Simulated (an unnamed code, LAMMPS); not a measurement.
# Settings and their price: liquid mixture of sulfolane and H2O at 440 K (192 atoms)

Density of this cell: 1.11 g/cm³. The cell holds 192 atoms: 28 O, 12 S, 48 C and 104 H. Its edges and angles: a = 13.149 Å, b = 13.149 Å, c = 13.149 Å, α = 90.0°, β = 90.0°, γ = 90.0°. 12 sulfolane, 4 H2O placed at random, at 1.11 g/cm³; overlaps pushed apart, then 10 ps at 490 K with MMFF94 bonds, angles, torsions, charges and radii (Halgren, J. Comput. Chem. 17, 490 (1996)) in harmonic and 12-6 forms; SPC/E water (Berendsen, Grigera and Straatsma, J. Phys. Chem. 91, 6269 (1987)). Snapshot after 20 ps at 440 K and fixed volume.

Geometry: as built.

Reference run: Kohn-Sham DFT, PBE+D3(BJ), PAW (set soft_2), plane waves (unnamed code), cutoff 420 eV, Γ point, fixed occupations.

| Property | Result |
| --- | --- |
| r.m.s. force component | 1.171 eV/Å |
| pressure | 3.892 GPa |
| gap (highest filled to lowest empty level) | 4.707 eV |
| SCF cycles | 11 |
| time | 16 s on 8 threads of Intel Xeon at 2.60GHz (Ice Lake), shared host |

**Question.** The same geometry is run again with each of these changes. How far do the results move, and how long does each run take?
- charge +1 (smearing 0.025 eV, spin polarised)
- support functions high
- support functions medium
- cutoff 200 eV

Differences are against the plane-wave reference (Kohn-Sham DFT, PBE+D3(BJ), PAW (set soft_2), plane waves), whose r.m.s. force component is 1.17 eV/Å. Energies are set beside the reference only for runs with its functional, potentials and electron count. The program adds a Pulay correction for the finite basis to its stress, so pressure follows the cutoff otherwise than in a code without one. Times are for 8 threads of Intel Xeon at 2.60GHz (Ice Lake), shared host. The reference's time includes ELF and grids, which some other runs skip.

```csv
run,"Δ force, r.m.s. (meV/Å)",share of r.m.s. force (%),Δ energy (meV/atom),Δ pressure (GPa),Δ gap (eV),cycles,time,host memory (GiB)
reference,-,-,-,-,-,11,16 s,3.2
"charge +1 (smearing 0.025 eV, spin polarised)",54.6,4.66,-,-,-,50,57 s,5.4
support functions high,6.22,0.531,-4.16,-0.0316,5.0e-4,19,5 min,13
support functions medium,6.22,0.531,-4.11,-0.0271,-5.0e-4,14,80 s,3.9
cutoff 200 eV,506,43.3,1529,2.42,-0.142,11,7.3 s,1.4
```

Among numerical settings the force difference runs from 6.2 meV/Å (support functions high) to 506 meV/Å (cutoff 200 eV). At 192 atoms the fastest of the runs at a preset level, support functions medium, takes roughly 5.0 times the time of plane waves (whose run also made extra analyses, so the like-for-like ratio is larger), in 14 SCF cycles against 11. In energy the support functions at preset levels lie below plane waves at 420 eV. Their grid holds more waves than that cutoff, so part of the difference is likely the reference's own basis error. 

[Logs are printed without paths, hosts, clocks, repeated set-up lines and the standing remarks that a program may print on its own settings, such as how far it seeks lower states.]

[Hosts, paths, dates, database ids (printed as entryN), source tags and the programs' standing remarks are cut or masked in the printed files.]

[The MMFF94 radii named for the starting cell were scaled by 0.96; in molecules described by MMFF94, hydrogen bound to N, O or S took a small fixed 12-6 site in their place.]
